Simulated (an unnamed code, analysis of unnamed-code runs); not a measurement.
## Charge state −1 of V_Li in LiCl (Fm-3m)

Aim: the structure, spin and electronic states of V_Li in LiCl (Fm-3m) with charge −1. The model is a cell of 54 host atoms with 1 Li taken out.

Program: the unnamed code. Level of theory: plane-wave PAW DFT, PBE; relaxation and single points of a defect supercell at fixed charge in a uniform background. Results are calculated unless marked as measured.

### Step 1. The structure

The cell holds 53 atoms: 26 Li and 27 Cl. Cell: a = 10.923 Å, b = 10.923 Å, c = 10.923 Å, α = 60.0°, β = 60.0°, γ = 60.0°. It derives from LiCl (space group Fm-3m). Nearest the centre at fractional (0.667, 0.667, 0.333): Cl28 at 2.57 Å, Cl32 at 2.57 Å, Cl44 at 2.57 Å, Cl34 at 2.57 Å, Cl46 at 2.57 Å, Cl50 at 2.57 Å, Li45 at 3.64 Å, Li47 at 3.64 Å. The cell carries charge −1.

Known beforehand: the electronic dielectric constant, 3.15, and the static one, 9.35, computed on the host (DFPT, PBEsol, on the LDA cell), and a cell off the functional's own equilibrium shifts the ionic part.

The cell's shortest repeat is 10.9 Å.

### Step 2. Relaxation, PBE

Random displacements of about 0.05 Å break the site symmetry at the start, so that the relaxation can reach a distorted minimum if there is one. Forces are taken at the zone centre alone. The cell holds 1 electron more than the neutral one, with a uniform background that keeps it neutral on the whole.

File qm1.relax_smeared/input.yaml:

```yaml
crystal:
  lattice:
    - [0.0, 7.72382158, 7.72382158]
    - [7.72382158, 0.0, 7.72382158]
    - [7.72382158, 7.72382158, 0.0]
  atoms:
    - { symbol: Li, position: [0.0, 0.0, 0.0] }
    - { symbol: Cl, position: [0.16666667, 0.16666667, 0.16666667] }
    - { symbol: Li, position: [0.0, 0.0, 0.33333333] }
    - { symbol: Cl, position: [0.16666667, 0.16666667, 0.5] }
    - { symbol: Li, position: [0.0, 0.0, 0.66666667] }
    - { symbol: Cl, position: [0.16666667, 0.16666667, 0.83333333] }
    - { symbol: Li, position: [0.0, 0.33333333, 0.0] }
    - { symbol: Cl, position: [0.16666667, 0.5, 0.16666667] }
    - { symbol: Li, position: [0.0, 0.33333333, 0.33333333] }
    - { symbol: Cl, position: [0.16666667, 0.5, 0.5] }
    - { symbol: Li, position: [0.0, 0.33333333, 0.66666667] }
    - { symbol: Cl, position: [0.16666667, 0.5, 0.83333333] }
    - { symbol: Li, position: [0.0, 0.66666667, 0.0] }
    - { symbol: Cl, position: [0.16666667, 0.83333333, 0.16666667] }
    - { symbol: Li, position: [0.0, 0.66666667, 0.33333333] }
    - { symbol: Cl, position: [0.16666667, 0.83333333, 0.5] }
    - { symbol: Li, position: [0.0, 0.66666667, 0.66666667] }
    - { symbol: Cl, position: [0.16666667, 0.83333333, 0.83333333] }
    - { symbol: Li, position: [0.33333333, 0.0, 0.0] }
    - { symbol: Cl, position: [0.5, 0.16666667, 0.16666667] }
    - { symbol: Li, position: [0.33333333, 0.0, 0.33333333] }
    - { symbol: Cl, position: [0.5, 0.16666667, 0.5] }
    - { symbol: Li, position: [0.33333333, 0.0, 0.66666667] }
    - { symbol: Cl, position: [0.5, 0.16666667, 0.83333333] }
    - { symbol: Li, position: [0.33333333, 0.33333333, 0.0] }
    - { symbol: Cl, position: [0.5, 0.5, 0.16666667] }
    - { symbol: Li, position: [0.33333333, 0.33333333, 0.33333333] }
    - { symbol: Cl, position: [0.5, 0.5, 0.5] }
    - { symbol: Li, position: [0.33333333, 0.33333333, 0.66666667] }
    - { symbol: Cl, position: [0.5, 0.5, 0.83333333] }
    - { symbol: Li, position: [0.33333333, 0.66666667, 0.0] }
    - { symbol: Cl, position: [0.5, 0.83333333, 0.16666667] }
    - { symbol: Li, position: [0.33333333, 0.66666667, 0.33333333] }
    - { symbol: Cl, position: [0.5, 0.83333333, 0.5] }
    - { symbol: Li, position: [0.33333333, 0.66666667, 0.66666667] }
    - { symbol: Cl, position: [0.5, 0.83333333, 0.83333333] }
    - { symbol: Li, position: [0.66666667, 0.0, 0.0] }
    - { symbol: Cl, position: [0.83333333, 0.16666667, 0.16666667] }
    - { symbol: Li, position: [0.66666667, 0.0, 0.33333333] }
    - { symbol: Cl, position: [0.83333333, 0.16666667, 0.5] }
    - { symbol: Li, position: [0.66666667, 0.0, 0.66666667] }
    - { symbol: Cl, position: [0.83333333, 0.16666667, 0.83333333] }
    - { symbol: Li, position: [0.66666667, 0.33333333, 0.0] }
    - { symbol: Cl, position: [0.83333333, 0.5, 0.16666667] }
    - { symbol: Li, position: [0.66666667, 0.33333333, 0.33333333] }
    - { symbol: Cl, position: [0.83333333, 0.5, 0.5] }
    - { symbol: Li, position: [0.66666667, 0.33333333, 0.66666667] }
    - { symbol: Cl, position: [0.83333333, 0.5, 0.83333333] }
    - { symbol: Li, position: [0.66666667, 0.66666667, 0.0] }
    - { symbol: Cl, position: [0.83333333, 0.83333333, 0.16666667] }
    - { symbol: Cl, position: [0.83333333, 0.83333333, 0.5] }
    - { symbol: Li, position: [0.66666667, 0.66666667, 0.66666667] }
    - { symbol: Cl, position: [0.83333333, 0.83333333, 0.83333333] }
  host:
    repeats: [3, 3, 3]
    atoms:
      - { symbol: Li, position: [0.0, 0.0, 0.0] }
      - { symbol: Cl, position: [0.5, 0.5, 0.5] }
total_charge: -1
basis:
  ecutwfc: 420
  xc_grid: 2
hamiltonian:
  xc: pbe
  pseudopotentials: { kind: paw, paw: { folder: soft_1 } }
kpoints:
  mp_grid: { grid: [1, 1, 1] }
scf:
  occupations: { method: fermi_dirac, width: 0.01 }
  max_iter: 60
output:
  forces: true
  charged_corrections:
    epsilon: 3.15
    static_epsilon: 9.35
    defect_position: [0.666667, 0.666667, 0.333333]
relax:
  f_tol: 0.01
  max_steps: 80
  random_displacement: { amplitude: 0.05, seed: 8036 }
checkpoint:
  write: "../qm1.relax_smeared.run"
  compress: false
  write_wavefunctions: true
  write_every: 100000
```

Launch:

```console
$ dft run input.yaml --threads 4 --pin off --max-ram 7536MiB --backend cpu --events-out ev --progress --plain --runs-dir out
```

Numbers of over 12 decimals in the logs are rounded to 6 here.

What it wrote:

```text
[... repeated set-up lines and file paths are left out, and long positions are rounded to six places ...]
Engine: dft, aarch64-unknown-linux-gnu
Pseudopotentials: kind: paw
Pseudopotential: Li, paw, valence charge 3, recommended cutoff 420 eV (normal), soft_1/Li.paw
Pseudopotential: Cl, paw, valence charge 7, recommended cutoff 420 eV (normal), soft_1/Cl.paw
Functional definition: PBE
  parameter kappa = 0.804
  parameter beta = 0.066725
  exchange = pbe_x(kappa = kappa, mu = beta*pi^2/3)
  correlation = pbe_c(beta = beta)
Crystal: 53 atoms, lattice volume = 921.567 Å³
Basis set: ecut = 420 eV, 18053 PW (Γ), exchange–correlation on 150×150×150 points (8 copies of the dense FFT grid, shifted against one another)
Bands: 187, of which v1, the nominal top of the filled ones, is band 134 counted from 1 (133 counted from 0)
Symmetry: 1 space group operations
k-points: 1
Non-local potential: Li, projectors of the file, l = 0: 3, l = 1: 2, l = 2: 1
Non-local potential: Cl, projectors of the file, l = 0: 2, l = 1: 2, l = 2: 1
PAW form: soft (Blöchl's): semilocal exchange-correlation on the pseudo side does not see the compensation charge
PAW one-centre angular grid: Li, 110 points (default); XC on 96 Gauss nodes
PAW one-centre angular grid: Cl, 110 points (default); XC on 64 Gauss nodes
Initial density: superposition of atomic densities (chi_scale 0.1, normalization cell, long waves kept (reshape's long-wave potential 0.17 eV rms))
Initial wavefunctions: pseudopotential atomic-orbital guess
Functional: x = pbe(κ = 0.804, μ = 0.219515), c = pbe(β = 0.066725)
SCF iter   1: F=—  HF=-34558.584402 eV  |F-HF|=—  |Δ(HF+E_count)|=         —  Δρ=2.73e-2  dr2=5.78e0  ethr=3.10e-3  ⟨swp⟩=7.0  Hψ=868  notcnv=0  defer=31
preconditioner: auto → Resta (q_TF=auto, 2.221 Å⁻¹)  ε∞=3.0  [insulator: Δε(μ)=5.237 eV  Ē_g=12.654 eV  σ=0.010 eV  W_gap=1.00  n_scr=168 (ndim 8)  ℏωp=18.0 eV  f_vac=0.000  D(μ)=0.00/eV (n_scr^D=0)  ε∞_Penn≈3.0]
SCF iter   2: F=—  HF=-34558.648614 eV  |F-HF|=—  |Δ(HF+E_count)|=   6.42e-2  Δρ=1.51e-2  dr2=1.77e0  ethr=2.16e-3  ⟨swp⟩=2.0  Hψ=225  notcnv=0  defer=44
SCF iter   3: F=—  HF=-34558.703553 eV  |F-HF|=—  |Δ(HF+E_count)|=   5.49e-2  Δρ=1.98e-3  dr2=4.01e-2  ethr=6.59e-4  ⟨swp⟩=3.0  Hψ=237  notcnv=0  defer=44
SCF iter   4: F=—  HF=-34558.730056 eV  |F-HF|=—  |Δ(HF+E_count)|=   2.65e-2  Δρ=5.26e-4  dr2=3.14e-3  ethr=1.50e-5  ⟨swp⟩=4.0  Hψ=247  notcnv=0  defer=44
SCF iter   5: F=—  HF=-34558.732761 eV  |F-HF|=—  |Δ(HF+E_count)|=   2.71e-3  Δρ=1.56e-4  dr2=1.87e-4  ethr=1.17e-6  ⟨swp⟩=2.0  Hψ=239  notcnv=0  defer=44
SCF iter   6: F=—  HF=-34558.732970 eV  |F-HF|=—  |Δ(HF+E_count)|=   2.09e-4  Δρ=2.60e-5  dr2=7.13e-6  ethr=6.96e-8  ⟨swp⟩=2.0  Hψ=301  notcnv=0  defer=44
SCF iter   7: F=-34558.732981 eV  HF=-34558.732980 eV  |F-HF|=2.02e-7  |Δ(HF+E_count)|=   1.02e-5  Δρ=7.60e-6  dr2=8.13e-7  ethr=9.33e-10  ⟨swp⟩=5.0  Hψ=586  notcnv=0
SCF 1 converged in 7 iterations: F = -34558.732981 eV  dr2 = 8.13e-7
  greatest PAW one-centre occupation: 1.000 electrons in one spin orbital (limit 2), on the Li atom at site 10 (counted from 0), in its partial waves of l = 0
relax step   1: F+E_penalty+E_count = -34558.73298056 eV  Δ(F+E_penalty+E_count) = +0.000e0 eV  max|allowed force component| = 5.858e-1 eV/Å  Δτ_max = 0.0000 Å  (7 SCF iters, dr2 threshold 2.50e-6 eV, accepted)
[... the SCF cycles and remarks between the steps are left out from here to the last step ...]
relax step   2: F+E_penalty+E_count = -34559.18150074 eV  Δ(F+E_penalty+E_count) = -4.485e-1 eV  max|allowed force component| = 1.287e-1 eV/Å  Δτ_max = 0.1975 Å  (5 SCF iters, dr2 threshold 2.14e-5 eV, accepted)
relax step   3: F+E_penalty+E_count = -34559.24453187 eV  Δ(F+E_penalty+E_count) = -6.303e-2 eV  max|allowed force component| = 7.142e-3 eV/Å  Δτ_max = 0.0722 Å  (6 SCF iters, dr2 threshold 1.04e-6 eV, accepted)
iter 1 solved again at ethr=3.89e-10 eV; its pass at ethr=3.10e-3 eV (dr2=1.04e-6 eV) is discarded
SCF iter   1: F=—  HF=-34559.244553 eV  |F-HF|=—  |Δ(HF+E_count)|=         —  Δρ=8.61e-6  dr2=1.04e-6  ethr=3.89e-10  ⟨swp⟩=1.0  Hψ=523  notcnv=0  defer=44
SCF iter   2: F=—  HF=-34559.244532 eV  |F-HF|=—  |Δ(HF+E_count)|=   2.06e-5  Δρ=3.63e-6  dr2=1.66e-7  ethr=3.88e-10  ⟨swp⟩=2.0  Hψ=277  notcnv=0  defer=44
SCF iter   3: F=-34559.244532 eV  HF=-34559.244532 eV  |F-HF|=2.76e-8  |Δ(HF+E_count)|=   1.21e-7  Δρ=1.28e-6  dr2=2.22e-8  ethr=3.73e-11  ⟨swp⟩=4.0  Hψ=514  notcnv=0
SCF 4 converged in 3 iterations: F = -34559.244532 eV  dr2 = 2.22e-8
relax step   4: F+E_penalty+E_count = -34559.24453232 eV  Δ(F+E_penalty+E_count) = -4.569e-7 eV  max|allowed force component| = 7.170e-3 eV/Å  Δτ_max = 0.0000 Å  (3 SCF iters, accepted)
NSCF: frozen V_eff on 1 k-points
the band table was solved once a step of the walk had ended and its energy, with any forces and stress, was formed, with the checks that follow a solve (1160 applications of the Hamiltonian). They found nothing against the state; [...]
SCF converged after 3 iterations
Free energy (F): -34559.244532 eV
Harris-Foulkes:  -34559.244532 eV  (|F-HF|=2.76e-8)
Internal energy: -34559.244532 eV  (E = F + TS)
E sigma→0 (E₀):  -34559.244532 eV
Fermi energy:    4.681425 eV
--- Per-component energies (eV) ---
  E_band       = -2750.392123
  E_kinetic    = 4588.934871
  E_local      = -8957.566708  (includes V_loc(G=0)·N_el)
  E_nonlocal   = 331.210878
  E_hartree    = 2657.144414
  E_xc         = -3167.526043
  E_vxc        = -3489.054538  (∫ρ·V_xc dr)
  E_paw        = -18426.469259  (= ΣΔE_a)
  E_vpaw       = -538.213469  (= ΣTr[D̂ρ^β])
  E_aug_tail   = 0.009355  (compensation charges beyond the density's cutoff)
  E_ewald      = -11584.982041
  E_smearing   = -0.000000  (= −TS)
  E_closure    = 0.000000  (closes the sum)
  E_deformation_potential = -11.052991  (in the stress; not in F)
  Σ components = -34559.244532   (vs F -34559.244532, Δ=0.00e0)
--- Forces (eV/Å), atoms counted from 1 ---
  atom   1  Li     0.00069214    -0.00295958    -0.00215873
  atom   2  Cl    -0.00140621    -0.00167162     0.00257732
  [... 25 atoms left out ...]
  atom  28  Cl     0.00021378    -0.00349709     0.00187517
  [... 3 atoms left out ...]
  atom  32  Cl    -0.00182124     0.00131442    -0.00086248
  atom  33  Li    -0.00230114     0.00120488     0.00440323
  atom  34  Cl     0.00058653     0.00041988    -0.00009527
  atom  35  Li    -0.00173565    -0.00518315     0.00217580
  [... 8 atoms left out ...]
  atom  44  Cl    -0.00052957    -0.00224010     0.00268940
  atom  45  Li     0.00717125     0.00175003     0.00342884
  atom  46  Cl    -0.00103588     0.00184682    -0.00087486
  atom  47  Li     0.00101245    -0.00063919     0.00159457
  [... 2 atoms left out ...]
  atom  50  Cl    -0.00096018    -0.00022220     0.00015724
  [... 3 atoms left out ...]
  max |Σ_I F_I| component: 4.23e-5 eV/Å
--- Charged-cell corrections in eV (Makov–Payne, q = -1.000 e, ε = 9.350) ---
  F (periodic)     = -34559.244532  (uncorrected; the corrections below are reported, never added to it)
  E_corr1          = +0.228546  (monopole, q²α_M/2εL)
  F Makov-Payne    = -34559.015986  (F + E_corr1; no measured alignment; for a localised charge, not one spread in a band: unchecked)
  no potential alignment in this run, which stands beside a crystal: run the host's input off dft write-host-input, and read the two finished runs by dft place-levels (neither reads a slab, a wire or a sheet, whose cell leaves a vacuum)
--- Band table (eV) ---
  k-point 0: bands = ["-42.1970", "-42.1968", "-42.1963", "-42.1962", [... 179 left out ...] "11.8768", "11.8862", "11.8866", "11.8875"]
--- Relaxed structure (4 steps of the walk, 4 accepted, 0 SCFs on fresh bases) ---
  F+E_penalty+E_count = -34559.24453232 eV   max|allowed force component| = 7.170e-3 eV/Å
  atoms:
    - { symbol: Li, position: [-0.001300, -0.001993, 0.001579] }
    - { symbol: Cl, position: [0.166726, 0.166643, 0.167419] }
    [... 25 atoms left out ...]
    - { symbol: Cl, position: [0.493705, 0.493197, 0.506493] }
    [... 3 atoms left out ...]
    - { symbol: Cl, position: [0.493524, 0.840125, 0.159817] }
    - { symbol: Li, position: [0.341732, 0.666637, 0.333548] }
    - { symbol: Cl, position: [0.493669, 0.840021, 0.506087] }
    - { symbol: Li, position: [0.342440, 0.666350, 0.658250] }
    [... 8 atoms left out ...]
    - { symbol: Cl, position: [0.840009, 0.493305, 0.159989] }
    - { symbol: Li, position: [0.666939, 0.341430, 0.332589] }
    - { symbol: Cl, position: [0.839905, 0.493783, 0.506096] }
    - { symbol: Li, position: [0.666914, 0.341840, 0.657826] }
    [... 2 atoms left out ...]
    - { symbol: Cl, position: [0.840087, 0.840045, 0.159702] }
    [... 3 atoms left out ...]
```

It took 15 s on 4 threads of Arm Neoverse V1, shared host; peak memory 0.97 GiB; 53 s of CPU time.

The steps of the relaxation:

```tsv
step	energy less that of the first step (eV)	largest force component (eV/Å)
1	0.0000	0.5858
2	-0.4485	0.1287
3	-0.5116	0.0071
4	-0.5116	0.0072
```

The atoms that moved most (Å, from the sites as typed, ahead of the random displacement, the mean shift of all atoms taken out):

```tsv
atom	dx	dy	dz	length
Cl28	-0.001	0.003	-0.104	0.104
Cl32	0.001	-0.102	0.000	0.102
Cl50	0.000	0.000	0.102	0.102
Cl44	-0.102	0.001	-0.003	0.102
Cl34	0.100	-0.001	0.000	0.100
Cl46	0.001	0.099	0.000	0.099
Li39	-0.068	-0.001	-0.064	0.094
Li35	-0.066	0.007	0.066	0.093
```

The largest force component ends at 0.0072 eV/Å, within the tolerance of 0.01 eV/Å. The energy fell by 0.51 eV, counted from the randomly displaced start.

Neighbours of the ideal centre at the end:

```tsv
atom	distance (Å)
Cl46	2.672
Cl34	2.673
Cl28	2.676
Cl32	2.678
Cl44	2.678
Cl50	2.679
Li35	3.545
Li47	3.546
Li39	3.548
Li33	3.548
Li52	3.550
Li21	3.550
Li15	3.550
Li49	3.551
Li9	3.552
Li37	3.553
```

(Part 1 of 2 ends here.)

[Logs are printed without paths, hosts, clocks, repeated set-up lines and the standing remarks that a program may print on its own settings, such as how far it seeks lower states.]

[Hosts, paths, dates, database ids (printed as entryN), source tags and the programs' standing remarks are cut or masked in the printed files.]

[A defect's name tells the site on which it was built; relaxed atoms can leave that site.]

[For some hosts the program warned that the k-mesh of the response run may be too coarse for force constants and the static dielectric constant; such warnings are not shown here.]
